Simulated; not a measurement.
**The energy per atom of Ta2Se (P4/nmm)**

A reference phase for chemical potentials: Ta2Se (P4/nmm).

Method: plane-wave PAW DFT, r2SCAN; relaxation of a reference phase for chemical potentials; PAW set soft_1.

**1. The structure**

It takes space group P4/nmm (No. 129, tetragonal). The conventional cell has a = 3.383 Å, b = 3.383 Å, c = 10.237 Å, α = 90.00°, β = 90.00°, γ = 90.00°. Nearest to Ta lie 4 Se at 2.68 Å and 4 Ta at 2.89 Å. Nearest to Ta lie 8 Ta at 2.84 to 2.89 Å and 1 Se at 2.84 Å. Nearest to Se lie 5 Ta at 2.68 to 2.84 Å. Farther neighbours and most contacts between anions are not listed.

**2. Reference phase**

Cell and atoms are relaxed together, until forces and stress fall under their thresholds.

Input file r2scan/input.yaml:

```yaml
crystal:
  lattice:
    - [3.3825885, 0.0, 0.0]
    - [0.0, 3.3825885, 0.0]
    - [0.0, 0.0, 10.2373418]
  atoms:
    - { symbol: Ta, position: [0.5, 0.0, 0.76683424] }
    - { symbol: Ta, position: [0.0, 0.5, 0.23316576] }
    - { symbol: Ta, position: [0.0, 0.5, 0.92565909] }
    - { symbol: Ta, position: [0.5, 0.0, 0.07434091] }
    - { symbol: Se, position: [0.0, 0.5, 0.64780571] }
    - { symbol: Se, position: [0.5, 0.0, 0.35219429] }
basis:
  ecutwfc: 500
  xc_grid: 2
hamiltonian:
  xc: r2scan
  pseudopotentials: { kind: paw, paw: { folder: soft_1 } }
kpoints:
  mp_grid: { grid: [11, 11, 4] }
scf:
  occupations: { method: fermi_dirac, width: 0.05 }
  max_iter: 150
output:
  forces: true
  stress: true
relax:
  f_tol: 0.01
  max_steps: 60
  cell: {}
checkpoint:
  write: "../r2scan.run"
  compress: false
  write_wavefunctions: false
  write_every: 100000
```

Launch:

```console
$ dft run input.yaml --threads 4 --pin off --max-ram 6594MiB --backend cpu --events-out ev --progress --plain --runs-dir out
```

Numbers of over 12 decimals in the logs are rounded to 6 here.

The program printed:

```text
[... repeated set-up lines and file paths are left out, and long positions are rounded to six places ...]
Engine: dft, aarch64-unknown-linux-gnu
Pseudopotentials: kind: paw
Pseudopotential: Ta, paw, valence charge 13, recommended cutoff 500 eV (meta_gga), soft_1/Ta.paw
Pseudopotential: Se, paw, valence charge 16, recommended cutoff 500 eV (meta_gga), soft_1/Se.paw
Functional definition: r2SCAN
  parameter k0 = 0.174
  parameter k1 = 0.065
  parameter a1 = 4.9479
  exchange = r2scan_x(k0 = k0, k1 = k1, a1 = a1)
  correlation = r2scan_c
Crystal: 6 atoms, lattice volume = 117.135 Å³
Basis set: ecut = 500 eV, 2997 PW (Γ), exchange–correlation on 50×50×150 points (8 copies of the dense FFT grid, shifted against one another)
Bands: 51, of which v1, the nominal top of the filled ones, is band 42 counted from 1 (41 counted from 0)
Symmetry: 16 space group operations
Space group: P4/nmm (ITA 129), of the structure as read, at distance tolerance 4.9e-5 Å
k-points: 63 of 484
Non-local potential: Ta, projectors of the file, l = 0: 3, l = 1: 2, l = 2: 2, l = 3: 1
Non-local potential: Se, projectors of the file, l = 0: 2, l = 1: 2, l = 2: 3, l = 3: 1
PAW form: soft (Blöchl's): semilocal exchange-correlation on the pseudo side does not see the compensation charge
PAW frozen core: Ta, regenerated for the run's functional (the file was generated under x = pbe(κ = 0.804, μ = 0.219515), c = pbe(β = 0.066725))
PAW frozen core: Se, regenerated for the run's functional (the file was generated under x = pbe(κ = 0.804, μ = 0.219515), c = pbe(β = 0.066725))
PAW one-centre angular grid: Ta, 590 points (default); XC on 160 Gauss nodes
PAW one-centre angular grid: Se, 590 points (default); XC on 160 Gauss nodes
Initial density: superposition of atomic densities (chi_scale 0.1, normalization cell, long waves of neutral atoms (reshape's long-wave potential 2.87 eV rms, cloud 2.90 Å wide))
Initial wavefunctions: pseudopotential atomic-orbital guess
Functional: x = r2scan, c = r2scan; τ floored in thin density (d = 2e-4 eV/Å³)
SCF iter   1: F=—  HF=-50763.667111 eV  |F-HF|=—  |Δ(HF+E_count)|=         —  Δρ=1.40e-1  dr2=3.16e2  dr2_τ=2.05e0  ethr=3.10e-3  ⟨swp⟩=7.3  Hψ=12026  notcnv=0  defer=2
preconditioner: auto → LDOS  [metal: Δε(μ)=0.003 eV  Ē_g=6.495 eV  σ=0.050 eV  W_gap=0.02  n_scr=28 (ndim 8)  ℏωp=19.4 eV  f_vac=0.014  D(μ)=3.87/eV (n_scr^D=26)  β→1.0]
SCF iter   2: F=—  HF=-50744.414733 eV  |F-HF|=—  |Δ(HF+E_count)|=    1.93e1  Δρ=8.78e-2  dr2=3.12e1  dr2_τ=2.51e0  ethr=3.10e-3  ⟨swp⟩=6.5  Hψ=10576  notcnv=0  defer=53
SCF iter   3: F=—  HF=-50740.247605 eV  |F-HF|=—  |Δ(HF+E_count)|=    4.17e0  Δρ=2.59e-2  dr2=1.77e0  dr2_τ=1.93e-1  ethr=3.10e-3  ⟨swp⟩=5.5  Hψ=8983  notcnv=0  defer=80
SCF iter   4: F=—  HF=-50740.125125 eV  |F-HF|=—  |Δ(HF+E_count)|=   1.22e-1  Δρ=7.39e-3  dr2=1.14e-1  dr2_τ=2.58e-3  ethr=2.11e-3  ⟨swp⟩=3.7  Hψ=5455  notcnv=0  defer=83
SCF iter   5: F=—  HF=-50740.141634 eV  |F-HF|=—  |Δ(HF+E_count)|=   1.65e-2  Δρ=3.29e-3  dr2=3.25e-2  dr2_τ=4.30e-3  ethr=1.36e-4  ⟨swp⟩=3.3  Hψ=5403  notcnv=0  defer=82
SCF iter   6: F=—  HF=-50740.137841 eV  |F-HF|=—  |Δ(HF+E_count)|=   3.79e-3  Δρ=7.87e-4  dr2=1.15e-3  dr2_τ=5.98e-5  ethr=3.87e-5  ⟨swp⟩=2.0  Hψ=4799  notcnv=0  defer=83
SCF iter   7: F=—  HF=-50740.138415 eV  |F-HF|=—  |Δ(HF+E_count)|=   5.74e-4  Δρ=2.09e-4  dr2=1.03e-4  dr2_τ=3.26e-6  ethr=1.36e-6  ⟨swp⟩=2.0  Hψ=3999  notcnv=0  defer=83
SCF iter   8: F=—  HF=-50740.138436 eV  |F-HF|=—  |Δ(HF+E_count)|=   2.11e-5  Δρ=5.17e-5  dr2=2.95e-6  dr2_τ=2.68e-7  ethr=1.23e-7  ⟨swp⟩=2.0  Hψ=5538  notcnv=0  defer=83
SCF iter   9: F=—  HF=-50740.138440 eV  |F-HF|=—  |Δ(HF+E_count)|=   3.98e-6  Δρ=1.58e-5  dr2=3.30e-7  dr2_τ=1.53e-8  ethr=3.52e-9  ⟨swp⟩=2.0  Hψ=5652  notcnv=0  defer=83
SCF iter  10: F=-50740.138441 eV  HF=-50740.138441 eV  |F-HF|=7.29e-9  |Δ(HF+E_count)|=   1.32e-7  Δρ=4.47e-6  dr2=2.80e-8  dr2_τ=4.48e-9  ethr=1.19e-10  ⟨swp⟩=5.0  Hψ=11865  notcnv=0
SCF 1 converged in 10 iterations: F = -50740.138441 eV  dr2 = 2.80e-8
  greatest PAW one-centre occupation: 1.000 electrons in one spin orbital (limit 2), on the Se atom at site 5 (counted from 0), in its partial waves of l = 2
relax step   1: F+E_penalty+E_count = -50740.13844060 eV  Δ(F+E_penalty+E_count) = +0.000e0 eV  max|allowed force component| = 2.740e-2 eV/Å  Δτ_max = 0.0000 Å  P = -0.493 GPa  Ω = 117.135 Å³  (10 SCF iters, dr2 threshold 1.00e-7 eV, accepted)
[... the SCF cycles and remarks between the steps are left out from here to the last step ...]
relax step   2: F+E_penalty+E_count = -50740.13249956 eV  Δ(F+E_penalty+E_count) = +5.941e-3 eV  max|allowed force component| = 1.394e-1 eV/Å  Δτ_max = 0.0062 Å  P = +1.544 GPa  Ω = 115.988 Å³  energy of the carried Pulay correction = +1.869e-4 eV  (6 SCF iters, dr2 threshold 6.00e-7 eV, rejected (line search))
relax step   3: F+E_penalty+E_count = -50740.13976777 eV  Δ(F+E_penalty+E_count) = -1.327e-3 eV  max|allowed force component| = 6.708e-3 eV/Å  Δτ_max = 0.0071 Å  P = -0.003 GPa  Ω = 117.058 Å³  energy of the carried Pulay correction = +1.247e-5 eV  (10 SCF iters, accepted)
relax step   4: F+E_penalty+E_count = -50740.13977933 eV  Δ(F+E_penalty+E_count) = -1.155e-5 eV  max|allowed force component| = 3.392e-3 eV/Å  Δτ_max = 0.0038 Å  P = +0.012 GPa  Ω = 117.167 Å³  energy of the carried Pulay correction = -5.216e-6 eV  (7 SCF iters, dr2 threshold 7.88e-9 eV, accepted)
Basis set: ecut = 500 eV, 2965 PW (Γ), exchange–correlation on 50×50×160 points (8 copies of the dense FFT grid, shifted against one another)
Initial wavefunctions: pseudopotential atomic-orbital guess (no wavefunctions were taken with the density)
iter 1 solved again at ethr=2.74e-8 eV; its pass at ethr=3.10e-3 eV (dr2=2.30e-5 eV) is discarded
SCF iter   1: F=—  HF=-50740.139765 eV  |F-HF|=—  |Δ(HF+E_count)|=         —  Δρ=4.86e-5  dr2=5.62e-8  dr2_τ=6.75e-8  ethr=2.74e-8  ⟨swp⟩=4.3  Hψ=22657  notcnv=0
SCF iter   2: F=—  HF=-50740.139791 eV  |F-HF|=—  |Δ(HF+E_count)|=   2.62e-5  Δρ=1.17e-6  dr2=2.09e-9  dr2_τ=8.59e-11  ethr=6.69e-11  ⟨swp⟩=3.0  Hψ=6244  notcnv=0
SCF iter   3: F=—  HF=-50740.139791 eV  |F-HF|=—  |Δ(HF+E_count)|=  1.16e-10  Δρ=3.71e-7  dr2=3.45e-10  dr2_τ=2.48e-11  ethr=2.49e-12  ⟨swp⟩=2.0  Hψ=4796  notcnv=0
SCF iter   4: F=—  HF=-50740.139791 eV  |F-HF|=—  |Δ(HF+E_count)|=  4.37e-11  Δρ=1.40e-7  dr2=8.07e-11  dr2_τ=6.38e-12  ethr=1.00e-12  ⟨swp⟩=5.0  Hψ=12331  notcnv=0
SCF iter   5: F=-50740.139791 eV  HF=-50740.139791 eV  |F-HF|=2.18e-11  |Δ(HF+E_count)|=  7.28e-12  Δρ=4.38e-8  dr2=3.67e-12  dr2_τ=2.11e-13  ethr=1.00e-12  ⟨swp⟩=4.0  Hψ=9616  notcnv=0
SCF 5 converged in 5 iterations: F = -50740.139791 eV  dr2 = 3.67e-12
relax step   5: F+E_penalty+E_count = -50740.13979136 eV  Δ(F+E_penalty+E_count) = -1.203e-5 eV  max|allowed force component| = 3.530e-3 eV/Å  Δτ_max = 0.0000 Å  P = +0.012 GPa  Ω = 117.167 Å³  stress off target by 2.26e-2 GPa  SCF on the basis re-selected at this cell (its energy is not comparable with the rows above)  (5 SCF iters)
basis re-selected at this cell: Δ(F+E_penalty+E_count) = -1.203e-5 eV, ΔP = -0.000 GPa vs the last step (what re-selecting the basis moved, of the pressure what is left beyond the Pulay correction that the steps carried, after the strain that the cell walked [...]
SCF converged after 5 iterations
Free energy (F): -50740.139791 eV
Harris-Foulkes:  -50740.139791 eV  (|F-HF|=2.18e-11)
Internal energy: -50740.109136 eV  (E = F + TS)
E sigma→0 (E₀):  -50740.124464 eV
Entropy (-TS):   -0.030656 eV (-5.109 meV/atom)
Fermi energy:    15.725633 eV
--- Per-component energies (eV) ---
  E_band       = -1254.518307
  E_kinetic    = 1803.001437
  E_local      = -7830.915389  (includes V_loc(G=0)·N_el)
  E_nonlocal   = -750.393041
  E_hartree    = 3758.164583
  E_xc         = -1385.768748
  E_vxc        = -1236.595193  (∫ρ·V_xc dr)
  E_paw        = -37614.884710  (= ΣΔE_a)
  E_vpaw       = -817.536638  (= ΣTr[D̂ρ^β])
  E_aug_tail   = 0.000210  (compensation charges beyond the density's cutoff)
  E_vtau       = 61.591134  (kinetic-family band-sum trace: ∫τ·v_τ [+ j·A + Jᵃ·Aᵃ] dr)
  E_ewald      = -8712.757806
  E_core_change = -6.555671  (= ΣΔE_core)
  E_smearing   = -0.030656  (= −TS)
  E_closure    = -0.000000  (closes the sum)
  Σ components = -50740.139791   (vs F -50740.139791, Δ=0.00e0)
--- Forces (eV/Å), atoms counted from 1 ---
  atom   1  Ta     0.00000000     0.00000000     0.00085393
  atom   2  Ta     0.00000000     0.00000000    -0.00085393
  atom   3  Ta     0.00000000     0.00000000     0.00140406
  atom   4  Ta     0.00000000     0.00000000    -0.00140406
  atom   5  Se     0.00000000     0.00000000    -0.00353044
  atom   6  Se     0.00000000     0.00000000     0.00353044
  max |Σ_I F_I| component: 0.00e0 eV/Å
--- Stress (GPa, compression-positive) ---
        0.006700       0.000000       0.000000
        0.000000       0.006700       0.000000
        0.000000       0.000000       0.022633
  P = ⅓ Tr σ = 0.0120 GPa (0.120 kbar)
--- Relaxed structure (4 steps of the walk, 3 accepted, 1 SCFs on fresh bases) ---
  F+E_penalty+E_count = -50740.13979136 eV   max|allowed force component| = 3.530e-3 eV/Å   (the final SCF, on the basis selected at the relaxed cell)
  cell:  # Å, volume = 117.1669 Å³
    - [3.375227, 0, 0.0]
    - [0, 3.375227, 0.0]
    - [0.0, 0.0, 10.284872]
  atoms:
    - { symbol: Ta, position: [0.5, 0, 0.767525] }
    - { symbol: Ta, position: [0, 0.5, 0.232475] }
    - { symbol: Ta, position: [0, 0.5, 0.925749] }
    - { symbol: Ta, position: [0.5, 0, 0.074251] }
    - { symbol: Se, position: [0, 0.5, 0.648868] }
    - { symbol: Se, position: [0.5, 0, 0.351132] }
```

Elapsed: 62 s, on 4 threads of Arm Neoverse V1, shared host; peak memory 0.76 GiB; 4.1 min of CPU time.

Relaxation path:

```
step  energy less that of the first step (eV)  largest force component (eV/Å)  pressure (GPa)  volume (Å³)
   1                                   0.0000                          0.0274           -0.49       117.13
   2                                   0.0059                          0.1394            1.54       115.99
   3                                  -0.0013                          0.0067            0.00       117.06
   4                                  -0.0013                          0.0034            0.01       117.17
  5*                                  -0.0013                          0.0035            0.01       117.17
```

Relaxation steps marked * repeat the geometry before them on a plane-wave basis chosen anew for their cell, so energy and pressure can jump there. Relaxation step 2 was tried and not accepted.

The run keeps the 16 symmetry operations that it works with, so distortions that break them were not tested.

```
conventional cell, symmetrised  before   after  change
                         a (Å)   3.383   3.375  -0.2 %
                         b (Å)   3.383   3.375  -0.2 %
                         c (Å)  10.237  10.285  +0.5 %
              volume (Å³/atom)   19.52   19.53  +0.0 %
```

The atoms that moved most (Å, as changes of fractional coordinates times the final cell):

```
atom     dx     dy      dz  length
 Se5  0.000  0.000   0.011   0.011
 Se6  0.000  0.000  -0.011   0.011
 Ta2  0.000  0.000  -0.007   0.007
 Ta1  0.000  0.000   0.007   0.007
```

Final coordinates:

```xyz
6
Lattice="3.3752 0.0000 0.0000 0.0000 3.3752 0.0000 0.0000 0.0000 10.2849" Properties=species:S:1:pos:R:3 pbc="T T T"
Ta    1.6876    0.0000    7.8939
Ta    0.0000    1.6876    2.3910
Ta    0.0000    1.6876    9.5212
Ta    1.6876    0.0000    0.7637
Se    0.0000    1.6876    6.6735
Se    1.6876    0.0000    3.6113
```

Numbers from this step:

```yaml
energy_per_atom_on_the_program_s_zero: -8456.6874 eV
```

The relaxation ends with a largest force component of 0.0035 eV/Å and a pressure of 0.01 GPa.

**3. Summary of results**

```json
{
  "formation energy from Ta (bcc) and Se (trigonal (grey) selenium)": "-0.527 eV/atom",
  "volume per atom, start and end": "19.52 and 19.53 Å³",
  "cell vectors at the end, lengths": "3.375, 3.375, 10.285 Å"
}
```

The cell grew by 0.0 % in volume. First to last step the energy falls by 0.001 eV, across changes of basis; the largest move, 0.011 Å, is that of Se5 and 1 other atom alike. The energy per atom is on the program's own zero and has a meaning only in differences between runs alike.

[Logs are printed without paths, hosts, clocks, repeated set-up lines and the standing remarks that a program may print on its own settings, such as how far it seeks lower states.]

[Elemental Th, Pa, Ac and Ra were run at their measured lattice, without relaxation.]

[Hosts, paths, dates, database ids (printed as entryN), source tags and the programs' standing remarks are cut or masked in the printed files.]
